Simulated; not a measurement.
Records of electronic-structure calculations.

### SnP3(010) slab with F (97 atoms): support functions against a reference

The cell holds 97 atoms: 24 Sn, 72 P and 1 F. Its edges and angles: a = 14.757 Å, b = 10.512 Å, c = 28.602 Å, α = 90.0°, β = 90.0°, γ = 90.0°. It derives from SnP3 (R-3m, COD entry). R-3m (COD entry) SnP3 (cell 7.378, 7.378, 10.51, 90, 90, 120), (010) slab of 2 repeat layers, 2 x 1 surface cells, 16 A of vacuum; 1 F on top sites; displaced by a Gaussian of 0.03 A. Regions: slab, 96 atoms (24 Sn and 72 P); F adsorbates, 1 atom (1 F). Vacuum lies along c.

```yaml
method: Kohn-Sham DFT, PBE+D3(BJ), PAW (set soft_2), plane waves (and 2 further levels or steps)
program: unnamed code
settings_of_one_run: cutoff 420 eV, 1×1×1 k-mesh, Fermi-Dirac occupations, smearing width 0.05 eV, threads 4, repeats 1×1×1, PAW set soft 2
cost: 8 runs, 36 min in all on 4 threads of Arm Neoverse N1, shared host (the runs of this entry)
notes: This run has no spin polarisation although its electron count is odd. One k-point samples the zone, so gaps and level spacings can miss the band edges. The program’s warnings: xc potential rough in thin density. 7 levels are partly filled, by over 2 % (at Γ alone): no clear gap opens at this level. Levels of broken or missing bonds inside a gap of the host would look the same. The geometry was built by rule, was displaced at random and isn’t relaxed at this level: its force components are 0.61 eV/Å r.m.s. Beside vacuum, support functions can miss their usual error bounds without a warning. The electron count is odd and the run has no spin polarisation, so levels at the top are partly filled by construction. Sampling is at Γ alone, for a cell whose shortest periodic width is 11 Å, which is coarse for a cell with partly filled levels.
free_energy_per_atom: -2059.9260 eV/atom
r_m_s_force_component: 0.6127 eV/Å
wall_time_of_the_6_dft_runs: 36 min
```

Against plane waves at 420 eV, the forces differ by 0.59 meV/Å (0.096 %) with support functions low. At 97 atoms the run with support functions low takes roughly 2.7 times the time of plane waves (whose run also made extra analyses, so the like-for-like ratio is larger), in 19 SCF cycles against 12.

[Logs are printed without paths, hosts, clocks, repeated set-up lines and the standing remarks that a program may print on its own settings, such as how far it seeks lower states.]

[Hosts, paths, dates, database ids (printed as entryN), source tags and the programs' standing remarks are cut or masked in the printed files.]
